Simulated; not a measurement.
# InGa2N3 (Cmc2_1): G0W0 on DFT+U starts

How do the start's gap and the G0W0 gap of InGa2N3 (Cmc2_1) follow the U on Ga d?

Program: an electronic-structure code. Level of theory: G0W0 on a series of starts, plane waves, PAW. Results are calculated unless marked as measured.

**1. Starting point**

Symmetry: Cmc2_1, No. 36, orthorhombic system. The conventional cell has a = 10.009 Å, b = 5.773 Å, c = 5.390 Å, α = 90.00°, β = 90.00°, γ = 90.00°. Nearest to In lie 4 N at 2.18 to 2.19 Å. Nearest to Ga lie 4 N at 1.97 to 1.98 Å. Nearest to N lie 3 Ga at 1.97 to 1.98 Å and 1 In at 2.18 Å. Nearest to N lie 2 Ga at 1.97 Å and 2 In at 2.18 to 2.19 Å. Farther neighbours and most contacts between anions are not listed.

As a file:

```cif
data_structure
_symmetry_space_group_name_H-M 'P 1'
_symmetry_Int_Tables_number 1
_cell_length_a 5.7771
_cell_length_b 5.7771
_cell_length_c 5.3903
_cell_angle_alpha 90.000
_cell_angle_beta 90.000
_cell_angle_gamma 59.953
_cell_volume 155.73
loop_
_atom_site_label
_atom_site_type_symbol
_atom_site_fract_x
_atom_site_fract_y
_atom_site_fract_z
_atom_site_occupancy
In1 In 0.32527 0.67473 0.98970 1
In2 In 0.67473 0.32527 0.48970 1
Ga3 Ga 0.00709 0.33385 0.99257 1
Ga4 Ga 0.66615 0.99291 0.99257 1
Ga5 Ga 0.99291 0.66615 0.49257 1
Ga6 Ga 0.33385 0.00709 0.49257 1
N7 N 0.02683 0.33368 0.35888 1
N8 N 0.66632 0.97318 0.35888 1
N9 N 0.97318 0.66632 0.85888 1
N10 N 0.33368 0.02683 0.85888 1
N11 N 0.30745 0.69256 0.39539 1
N12 N 0.69256 0.30745 0.89539 1
```

The cell and positions are those that the Materials Project relaxed with its own functionals (PBE, PBE+U or r2SCAN), kept fixed.

**2. Start PBE**

Now the one-shot GW correction: screening in the RPA, then the self-energy of the levels asked for. This step takes PAW set soft_1 files.

This step: G0W0 on PBE, plane waves, PAW; PAW set soft_1.

input.yaml reads:

```yaml
crystal:
  lattice:
    - [5.0043409607, -2.8865205108, 0.0]
    - [5.0043409607, 2.8865205108, 0.0]
    - [0.0, 0.0, 5.390303]
  atoms:
    - { symbol: In, position: [0.325265, 0.674735, 0.989696] }
    - { symbol: In, position: [0.674735, 0.325265, 0.489696] }
    - { symbol: Ga, position: [0.007088, 0.333852, 0.992575] }
    - { symbol: Ga, position: [0.666148, 0.992912, 0.992575] }
    - { symbol: Ga, position: [0.992912, 0.666148, 0.492575] }
    - { symbol: Ga, position: [0.333852, 0.007088, 0.492575] }
    - { symbol: "N", position: [0.026825, 0.333679, 0.358883] }
    - { symbol: "N", position: [0.666321, 0.973175, 0.358883] }
    - { symbol: "N", position: [0.973175, 0.666321, 0.858883] }
    - { symbol: "N", position: [0.333679, 0.026825, 0.858883] }
    - { symbol: "N", position: [0.307445, 0.692555, 0.395389] }
    - { symbol: "N", position: [0.692555, 0.307445, 0.895389] }
kpoints:
  mp_grid: { grid: [3, 3, 2] }
hamiltonian:
  xc: pbe
  pseudopotentials: { kind: paw, paw: { folder: soft_1 } }
scf:
  occupations: { method: fixed }
gw:
  n_empty_bands: 649
  ecut_chi: 150.0
  qp_bands: [v4, c4]
  qp_kpoints: band_edges
  screening: { model: contour_deformation }
```

Started as:

```console
$ dft run input.yaml --threads 2 --pin off --max-ram 92160MiB --backend cuda --events-out ev --progress --plain --runs-dir out --devices 1 --max-vram 13GiB
```

Numbers of over 12 decimals in the logs are rounded to 6 here.

Log:

```text
GPUs: using 1 of 1 available (devices: 1).
Engine: dft, x86_64-unknown-linux-gnu
Pseudopotentials: kind: paw
Pseudopotential: In, paw, valence charge 13, recommended cutoff 420 eV (normal), soft_1/In.paw
Pseudopotential: Ga, paw, valence charge 13, recommended cutoff 420 eV (normal), soft_1/Ga.paw
Pseudopotential: N, paw, valence charge 5, recommended cutoff 420 eV (normal), soft_1/N.paw
Functional definition: PBE
  parameter kappa = 0.804
  parameter beta = 0.066725
  exchange = pbe_x(kappa = kappa, mu = beta*pi^2/3)
  correlation = pbe_c(beta = beta)
device memory: the entry about to start is reckoned to put 2.4 GiB on a device that reports 39.7 GiB free (of which the cap on the GPU budget leaves the run 13.0 GiB)
GPU FFT provider: cuFFT
GPU libraries: cuBLAS 13.8.2, cuFFT 12.4.0, cuSOLVER 12.3.4
Crystal: 12 atoms, lattice volume = 155.727 Å³
Basis set: ecut = 420 eV, 3007 PW (Γ)
Bands: 66, of which v1, the nominal top of the filled ones, is band 54 counted from 1 (53 counted from 0)
Symmetry: 4 space group operations
Space group: Cmc21 (ITA 36), of the structure as read, at distance tolerance 5.4e-5 Å
k-points: 8 of 18
Non-local potential: In, projectors of the file, l = 0: 2, l = 1: 2, l = 2: 2, l = 3: 1
Non-local potential: Ga, projectors of the file, l = 0: 2, l = 1: 2, l = 2: 3, l = 3: 1
Non-local potential: N, projectors of the file, l = 0: 2, l = 1: 2, l = 2: 1
PAW form: soft (Blöchl's): semilocal exchange-correlation on the pseudo side does not see the compensation charge
PAW one-centre angular grid: In, 590 points (default); XC on 64 Gauss nodes
PAW one-centre angular grid: Ga, 590 points (default); XC on 64 Gauss nodes
PAW one-centre angular grid: N, 110 points (default); XC on 64 Gauss nodes
Initial density: superposition of atomic densities (chi_scale 0.1, normalization cell, long waves kept (reshape's long-wave potential 0.03 eV rms))
Initial wavefunctions: pseudopotential atomic-orbital guess
GPU buffer pool allocated for 64000 grid points (all kernels)
GPU transforms: local potential and band sums: pruned to the plane-wave sphere, on 40×40×40
Functional: x = pbe(κ = 0.804, μ = 0.219515), c = pbe(β = 0.066725)
SCF iter   1: F=—  HF=-28638.483686 eV  |F-HF|=—  |Δ(HF+E_count)|=         —  Δρ=9.45e-2  dr2=1.39e1  ethr=3.10e-3  ⟨swp⟩=4.9  Hψ=1521  notcnv=0  defer=75
preconditioner: auto → Resta (q_TF=auto, 2.567 Å⁻¹)  ε∞=4.7  [insulator: Δε(μ)=1.695 eV  Ē_g=15.969 eV  n_scr=46 (ndim 8)  ℏωp=30.9 eV  f_vac=0.000  ε∞_Penn≈4.7]
SCF iter   2: F=—  HF=-28635.132453 eV  |F-HF|=—  |Δ(HF+E_count)|=    3.35e0  Δρ=4.08e-2  dr2=1.40e0  ethr=3.10e-3  ⟨swp⟩=2.6  Hψ=1098  notcnv=0  defer=70
SCF iter   3: F=—  HF=-28634.927731 eV  |F-HF|=—  |Δ(HF+E_count)|=   2.05e-1  Δρ=1.71e-2  dr2=3.46e-1  ethr=1.30e-3  ⟨swp⟩=2.0  Hψ=501  notcnv=0  defer=80
SCF iter   4: F=—  HF=-28634.885206 eV  |F-HF|=—  |Δ(HF+E_count)|=   4.25e-2  Δρ=2.87e-3  dr2=1.64e-2  ethr=3.21e-4  ⟨swp⟩=2.9  Hψ=893  notcnv=0  defer=80
SCF iter   5: F=—  HF=-28634.884698 eV  |F-HF|=—  |Δ(HF+E_count)|=   5.08e-4  Δρ=2.33e-3  dr2=5.60e-3  ethr=1.51e-5  ⟨swp⟩=2.0  Hψ=931  notcnv=0  defer=80
SCF iter   6: F=—  HF=-28634.888003 eV  |F-HF|=—  |Δ(HF+E_count)|=   3.31e-3  Δρ=8.69e-4  dr2=9.43e-4  ethr=5.19e-6  ⟨swp⟩=2.0  Hψ=885  notcnv=0  defer=80
SCF iter   7: F=—  HF=-28634.888551 eV  |F-HF|=—  |Δ(HF+E_count)|=   5.48e-4  Δρ=1.77e-4  dr2=5.49e-5  ethr=8.73e-7  ⟨swp⟩=2.0  Hψ=887  notcnv=0  defer=80
SCF iter   8: F=—  HF=-28634.888633 eV  |F-HF|=—  |Δ(HF+E_count)|=   8.13e-5  Δρ=5.36e-5  dr2=4.83e-6  ethr=5.09e-8  ⟨swp⟩=2.0  Hψ=960  notcnv=0  defer=55
SCF iter   9: F=—  HF=-28634.888639 eV  |F-HF|=—  |Δ(HF+E_count)|=   5.97e-6  Δρ=5.66e-5  dr2=5.65e-6  ethr=4.47e-9  ⟨swp⟩=2.0  Hψ=917  notcnv=0  defer=66
SCF iter  10: F=-28634.888638 eV  HF=-28634.888638 eV  |F-HF|=3.16e-8  |Δ(HF+E_count)|=   9.26e-7  Δρ=5.15e-6  dr2=3.14e-8  ethr=9.26e-11  ⟨swp⟩=9.8  Hψ=2327  notcnv=0
[...]
NSCF: frozen V_eff on 1 k-points
device memory: the entry about to start is reckoned to put 0.9 GiB on a device that reports 29.1 GiB free (of which the cap on the GPU budget leaves the run 13.0 GiB)
NSCF: frozen V_eff on 1 k-points
SCF converged after 10 iterations
Free energy (F): -28634.888638 eV
Harris-Foulkes:  -28634.888638 eV  (|F-HF|=3.16e-8)
Internal energy: -28634.888638 eV  (E = F + TS)
E sigma→0 (E₀):  -28634.888638 eV
Fermi energy:    9.377044 eV
--- Per-component energies (eV) ---
  E_band       = -45.416038
  E_kinetic    = 1651.354633
  E_local      = -8239.603065  (includes V_loc(G=0)·N_el)
  E_nonlocal   = 508.374867
  E_hartree    = 4614.170894
  E_xc         = -889.452196
  E_vxc        = -847.622724  (∫ρ·V_xc dr)
  E_paw        = -17177.851042  (= ΣΔE_a)
  E_vpaw       = -2346.274100  (= ΣTr[D̂ρ^β])
  E_aug_tail   = 0.004690  (compensation charges beyond the density's cutoff)
  E_ewald      = -9101.887418
  E_smearing   = -0.000000  (= −TS)
  E_closure    = -0.000000  (closes the sum)
  Σ components = -28634.888638   (vs F -28634.888638, Δ=0.00e0)
--- Band table (eV; the first three rows and the last of 8) ---
  k-point 0: bands = [... 50 lower, 8.4872, 9.3408, 9.3751, 9.3770, 10.2694, 12.8015, 14.5694, 14.6026, ... 8 higher]
  k-point 1: bands = [... 50 lower, 8.9027, 8.9027, 8.9157, 8.9157, 12.6564, 12.6564, 15.0633, 15.0633, ... 8 higher]
  k-point 2: bands = [... 50 lower, 8.0229, 8.2184, 8.9761, 9.0044, 12.1587, 13.7920, 14.5680, 14.8458, ... 8 higher]
  k-point 7: bands = [... 50 lower, 8.0856, 8.0856, 8.1471, 8.1471, 13.3359, 13.3359, 13.8981, 13.8981, ... 8 higher]
--- G₀W₀: contour deformation, 7 samples at zero and on the imaginary axis and 1 off it, 18 q-points, 649 empty bands' worth ---
  eigenvalues of the whole cell's RPA ε∞ on this k-mesh (on a slab, of 1 + 4πα/V) = 16.7810, 16.8192, 16.9269; static W/v taken at q = 0 is 0.059423
  bands read: the sum over 703 bands ends inside a degenerate multiplet in 4 slots, whose members it reads at an even weight; the widest, k=1: bands 703 to 704 (counted from 1) at 1/2 each
  gw.qp_kpoints: band_edges: 7 of 8 stored k-points solved, in 1 pass; an edge of the gap read off the rows below is read off those points alone
    valence top: of the k-points left out ik 5 came nearest to being solved in a further pass, in band 53 (counted from 1, as in the quasiparticle table): it holds the edge there only if its correction is more favourable than any solved in that band by at least 0.928 eV; those differ by 0.093 eV
    conduction bottom: of the k-points left out ik 5 came nearest to being solved in a further pass, in band 57 (counted from 1, as in the quasiparticle table): it holds the edge there only if its correction is more favourable than any solved in that band by at least 3.422 eV; those differ by 0.436 eV
    ik  band        ε_KS         Σx   Σc(E_QP)       V_xc       Z   E_QP_lin       E_QP  E_QP is
     0    51      8.4872   -22.1823     3.2338   -18.4766  0.7063     7.9987     8.0153  root
     0    52      9.3408   -23.0425     3.1276   -19.5084  0.7076     8.9230     8.9344  root
     0    53      9.3751   -23.1400     2.9924   -19.7591  0.7093     8.9765     8.9867  root
     0    54      9.3770   -23.0995     2.9834   -19.7266  0.7095     8.9774     8.9876  root
     0    55     10.2694   -11.5161    -3.5715   -15.3358  0.7428    10.5211    10.5175  root
     0    56     12.8015   -10.1533    -4.5093   -15.0059  0.7487    13.1525    13.1447  root
     0    57     14.5694    -7.1670    -4.3819   -11.5758  0.7567    14.5964    14.5964  root
     0    58     14.6026    -7.3519    -4.4154   -11.8221  0.7548    14.6576    14.6574  root
     1    51      8.9027   -22.6804     3.1511   -19.0905  0.7079     8.4501     8.4639  root
     1    52      8.9027   -22.6804     3.1511   -19.0905  0.7079     8.4501     8.4639  root
     1    53      8.9157   -22.6412     3.1443   -19.0595  0.7079     8.4648     8.4784  root
     1    54      8.9157   -22.6412     3.1443   -19.0595  0.7079     8.4648     8.4784  root
     1    55     12.6564   -11.1289    -4.2090   -15.7101  0.7353    13.0377    13.0285  root
     1    56     12.6564   -11.1289    -4.2090   -15.7101  0.7353    13.0377    13.0285  root
[...]
7    54      8.1471   -21.4092     3.2533   -17.6742  0.7021     7.6477     7.6654  root
     7    55     13.3359    -9.5091    -4.4231   -14.1978  0.7425    13.6060    13.6015  root
     7    56     13.3359    -9.5091    -4.4231   -14.1978  0.7425    13.6060    13.6015  root
     7    57     13.8981    -8.8555    -4.4716   -13.5672  0.7467    14.1417    14.1382  root
     7    58     13.8981    -8.8555    -4.4716   -13.5672  0.7467    14.1417    14.1382  root
```

Elapsed: 37 s, on 1 × NVIDIA H100 80GB HBM3 (shared by 6 runs) with 2 threads of AMD EPYC 7R13 (Zen 3), shared host; peak memory 2 GiB; 46 s of CPU time.

Numbers from this step:

| Item | Value |
| --- | --- |
| bands summed | 703 |
| RPA ε∞ on this mesh (eigenvalues) | 16.78, 16.82, 16.93 |
| plane waves in the screening matrix | 647 |
| q-points in the mesh | 18 |
| G0W0 gap on the mesh | 1.530 eV |
| k of the valence top | 0, 0, 0 |
| k of the conduction bottom | 0, 0, 0 |
| starting gap on the mesh | 0.8923 eV |
| Z at the valence top | 0.7095 |
| Z at the conduction bottom | 0.7428 |
| least direct G0W0 gap on the computed points | 1.530 eV |

The gap on the mesh goes from 0.89 eV to 1.53 eV, a correction of +0.64 eV. Between the two edge states, bare exchange in place of the xc potential would open the gap by 7.19 eV, and correlation takes back 6.55 eV.

**3. Start PBE+U(Ga-d,4)**

A Hubbard term shifts the chosen shell in the start, and with it the screening and the orbitals.

This step: G0W0 on PBE+U, plane waves, PAW; PAW set soft_1.

input.yaml: that of step 2 with these lines changed.

```diff
@@ -22,2 +22,5 @@
   xc: pbe
+  hubbard:
+    projectors: ortho-atomic
+    sites: [{ species: Ga, l: d, u_eff: 4.0 }]
   pseudopotentials: { kind: paw, paw: { folder: soft_1 } }
```

Log:

```text
GPUs: using 1 of 1 available (devices: 1).
[...]
GPU FFT provider: cuFFT
GPU libraries: cuBLAS 13.8.2, cuFFT 12.4.0, cuSOLVER 12.3.4
Crystal: 12 atoms, lattice volume = 155.727 Å³
Basis set: ecut = 420 eV, 3007 PW (Γ)
Bands: 66, of which v1, the nominal top of the filled ones, is band 54 counted from 1 (53 counted from 0)
Symmetry: 4 space group operations
[...]
k-points: 8 of 18
[...]
GPU buffer pool allocated for 64000 grid points (all kernels)
[...]
SCF iter   1: F=—  HF=-28638.422466 eV  |F-HF|=—  |Δ(HF+E_count)|=         —  Δρ=9.51e-2  dr2=1.40e1  ethr=3.10e-3  ⟨swp⟩=4.9  Hψ=1522  notcnv=0  defer=75
[...]
SCF iter  10: F=-28634.794912 eV  HF=-28634.794911 eV  |F-HF|=6.75e-8  |Δ(HF+E_count)|=   1.19e-6  Δρ=6.72e-6  dr2=7.33e-8  ethr=9.26e-11  ⟨swp⟩=9.6  Hψ=2230  notcnv=0
SCF 1 converged in 10 iterations: F = -28634.794912 eV  dr2 = 7.33e-8
[...]
Occupation matrices written to <dir>
[...]
0    51      8.4725   -22.0333     3.2049   -18.3663  0.7075     7.9950     8.0103  root
     0    52      9.3179   -22.8284     3.0899   -19.3491  0.7088     8.9184     8.9285  root
     0    53      9.3508   -22.9142     2.9535   -19.5907  0.7105     8.9720     8.9808  root
     0    54      9.3527   -22.8689     2.9436   -19.5543  0.7107     8.9729     8.9818  root
     0    55     10.2713   -11.5069    -3.5690   -15.3304  0.7443    10.5295    10.5258  root
     0    56     12.8027   -10.1391    -4.5052   -14.9948  0.7503    13.1611    13.1531  root
     0    57     14.5664    -7.1036    -4.3859   -11.5242  0.7585    14.6011    14.6010  root
     0    58     14.6008    -7.3010    -4.4171   -11.7798  0.7564    14.6626    14.6624  root
[...]
7    55     13.3349    -9.4889    -4.4212   -14.1823  0.7440    13.6117    13.6071  root
     7    56     13.3349    -9.4889    -4.4212   -14.1823  0.7440    13.6117    13.6071  root
     7    57     13.8991    -8.8274    -4.4686   -13.5433  0.7483    14.1500    14.1463  root
     7    58     13.8991    -8.8274    -4.4686   -13.5433  0.7483    14.1500    14.1463  root
[key lines of the parts left out:]
SCF converged after 10 iterations
Free energy (F): -28634.794912 eV
Fermi energy:    9.352724 eV
```

Run time: 20 s. Hardware: 1 × NVIDIA H100 80GB HBM3 (shared by 6 runs) with 2 threads; peak memory 2 GiB; 28 s of CPU time.

Numbers from this step:

```
bands summed                                 : 703
RPA ε∞ on this mesh (eigenvalues)            : 15.94, 15.99, 16.04
plane waves in the screening matrix          : 647
q-points in the mesh                         : 18
G0W0 gap on the mesh                         : 1.544 eV
k of the valence top                         : 0, 0, 0
k of the conduction bottom                   : 0, 0, 0
starting gap on the mesh                     : 0.9186 eV
Z at the valence top                         : 0.7107
Z at the conduction bottom                   : 0.7443
least direct G0W0 gap on the computed points : 1.544 eV
```

Against the run with 3×3×2 mesh, 649 empty bands, screening to 150 eV, PAW set soft_1 files on PBE, the gap moves by +0.014 eV, while the start moved by +0.03 eV.

**4. Start PBE+U(Ga-d,5)**

input.yaml: that of step 3 with these lines changed.

```diff
@@ -24,3 +24,3 @@
     projectors: ortho-atomic
-    sites: [{ species: Ga, l: d, u_eff: 4.0 }]
+    sites: [{ species: Ga, l: d, u_eff: 5.0 }]
   pseudopotentials: { kind: paw, paw: { folder: soft_1 } }
```

Log:

```text
GPUs: using 1 of 1 available (devices: 1).
[...]
GPU FFT provider: cuFFT
GPU libraries: cuBLAS 13.8.2, cuFFT 12.4.0, cuSOLVER 12.3.4
Crystal: 12 atoms, lattice volume = 155.727 Å³
Basis set: ecut = 420 eV, 3007 PW (Γ)
Bands: 66, of which v1, the nominal top of the filled ones, is band 54 counted from 1 (53 counted from 0)
Symmetry: 4 space group operations
[...]
k-points: 8 of 18
[...]
0    58     14.6004    -7.2899    -4.4175   -11.7705  0.7568    14.6637    14.6635  root
[...]
7    55     13.3348    -9.4845    -4.4208   -14.1789  0.7443    13.6129    13.6083  root
     7    56     13.3348    -9.4845    -4.4208   -14.1789  0.7443    13.6129    13.6083  root
     7    57     13.8993    -8.8213    -4.4679   -13.5380  0.7487    14.1518    14.1480  root
     7    58     13.8993    -8.8213    -4.4679   -13.5380  0.7487    14.1518    14.1480  root
[key lines of the parts left out:]
SCF converged after 10 iterations
Free energy (F): -28634.773678 eV
Fermi energy:    9.347585 eV
```

It took 26 s on 1 × NVIDIA H100 80GB HBM3 (shared by 6 runs) with 2 threads; peak memory 2 GiB; 26 s of CPU time.

This step gave:

```yaml
bands_summed: 703
rpa_eps_infinity_on_this_mesh_eigenvalues: 15.77, 15.83, 15.86
plane_waves_in_the_screening_matrix: 647
g0w0_gap_on_the_mesh: 1.548 eV
k_of_the_valence_top: 0, 0, 0
k_of_the_conduction_bottom: 0, 0, 0
starting_gap_on_the_mesh: 0.9241 eV
least_direct_g0w0_gap_on_the_computed_points: 1.548 eV
```

Against the run with 3×3×2 mesh, 649 empty bands, screening to 150 eV, PAW set soft_1 files on PBE+U(Ga-d,4), the gap moves by +0.004 eV.

**5. Start PBE+U(Ga-d,8)**

input.yaml: that of step 4 with these lines changed.

```diff
@@ -24,3 +24,3 @@
     projectors: ortho-atomic
-    sites: [{ species: Ga, l: d, u_eff: 5.0 }]
+    sites: [{ species: Ga, l: d, u_eff: 8.0 }]
   pseudopotentials: { kind: paw, paw: { folder: soft_1 } }
```

Log:

```text
GPUs: using 1 of 1 available (devices: 1).
[...]
GPU FFT provider: cuFFT
GPU libraries: cuBLAS 13.8.2, cuFFT 12.4.0, cuSOLVER 12.3.4
Crystal: 12 atoms, lattice volume = 155.727 Å³
Basis set: ecut = 420 eV, 3007 PW (Γ)
Bands: 66, of which v1, the nominal top of the filled ones, is band 54 counted from 1 (53 counted from 0)
Symmetry: 4 space group operations
[...]
k-points: 8 of 18
[...]
0    58     14.5993    -7.2595    -4.4183   -11.7448  0.7577    14.6664    14.6662  root
[...]
7    55     13.3343    -9.4728    -4.4195   -14.1696  0.7451    13.6162    13.6116  root
     7    56     13.3343    -9.4728    -4.4195   -14.1696  0.7451    13.6162    13.6116  root
     7    57     13.9000    -8.8047    -4.4659   -13.5235  0.7496    14.1567    14.1529  root
     7    58     13.9000    -8.8047    -4.4659   -13.5235  0.7496    14.1567    14.1529  root
[key lines of the parts left out:]
SCF converged after 10 iterations
Free energy (F): -28634.714477 eV
Fermi energy:    9.333933 eV
```

Wall time 26 s (1 × NVIDIA H100 80GB HBM3 (shared by 6 runs) with 2 threads); peak memory 2 GiB.

Numbers from this step:

```yaml
bands_summed: 703
rpa_eps_infinity_on_this_mesh_eigenvalues: 15.31, 15.41, 15.41
plane_waves_in_the_screening_matrix: 647
g0w0_gap_on_the_mesh: 1.559 eV
k_of_the_valence_top: 0, 0, 0
k_of_the_conduction_bottom: 0, 0, 0
starting_gap_on_the_mesh: 0.9390 eV
least_direct_g0w0_gap_on_the_computed_points: 1.559 eV
```

Against the run with 3×3×2 mesh, 649 empty bands, screening to 150 eV, PAW set soft_1 files on PBE+U(Ga-d,5), the gap moves by +0.012 eV.

**6. The series**

All with 3×3×2 mesh, 649 empty bands, screening to 150 eV, PAW set soft_1 files. Times are wall times on 1 × NVIDIA H100 80GB HBM3 (shared by 6 runs) with 2 threads of AMD EPYC 7R13 (Zen 3), shared host, good to a factor of about two.

```csv
U on Ga d (eV),starting gap (eV),G0W0 gap (eV),shift (eV),mean RPA ε∞,time
0,0.89,1.53,+0.64,16.84,37 s
4,0.92,1.54,+0.63,15.99,20 s
5,0.92,1.55,+0.62,15.82,26 s
8,0.94,1.56,+0.62,15.38,26 s
```

**7. What came out**

```yaml
pbe: start 0.89 eV, G0W0 1.53 eV
pbe_u_ga_d_4: start 0.92 eV, G0W0 1.54 eV
pbe_u_ga_d_5: start 0.92 eV, G0W0 1.55 eV
pbe_u_ga_d_8: start 0.94 eV, G0W0 1.56 eV
known_limits: not at the basis limit; no spin-orbit coupling; coarse k mesh
```

From 0 to 8 eV the starting gap changes by +0.05 eV and the G0W0 gap by +0.03 eV, while the mean ε∞ goes from 16.84 to 15.38. The correction stays positive over the whole series, so no start here reproduces itself. Bands and cutoff are finite, so the gap is not at the basis limit. The miss can reach some tenths of an eV and take either sign; the mesh is an error of its own. The 3×3×2 mesh is coarse for this cell (its supercell is 11 Å along the shortest edge). The RPA ε∞ on it, from the PBE start, is 16.78, 16.82 and 16.93; such meshes misread the long-range screening, most where the gap is narrow. The many-body steps are scalar-relativistic: spin-orbit coupling is not in them.

[Paths, hosts, dates, memory and timing lines, banners, echoed tables and standing remarks are left out of the program output.]

[Logs are printed without paths, hosts, clocks, repeated set-up lines and the standing remarks that a program may print on its own settings, such as how far it seeks lower states.]

[Runs of the session that timed out or met a known fault of the program may be left out.]

[Cells called generated may have been cut or substituted from an entry of the Crystallography Open Database or the Materials Project.]

[Hosts, paths, dates, database ids (printed as entryN), source tags and the programs' standing remarks are cut or masked in the printed files.]
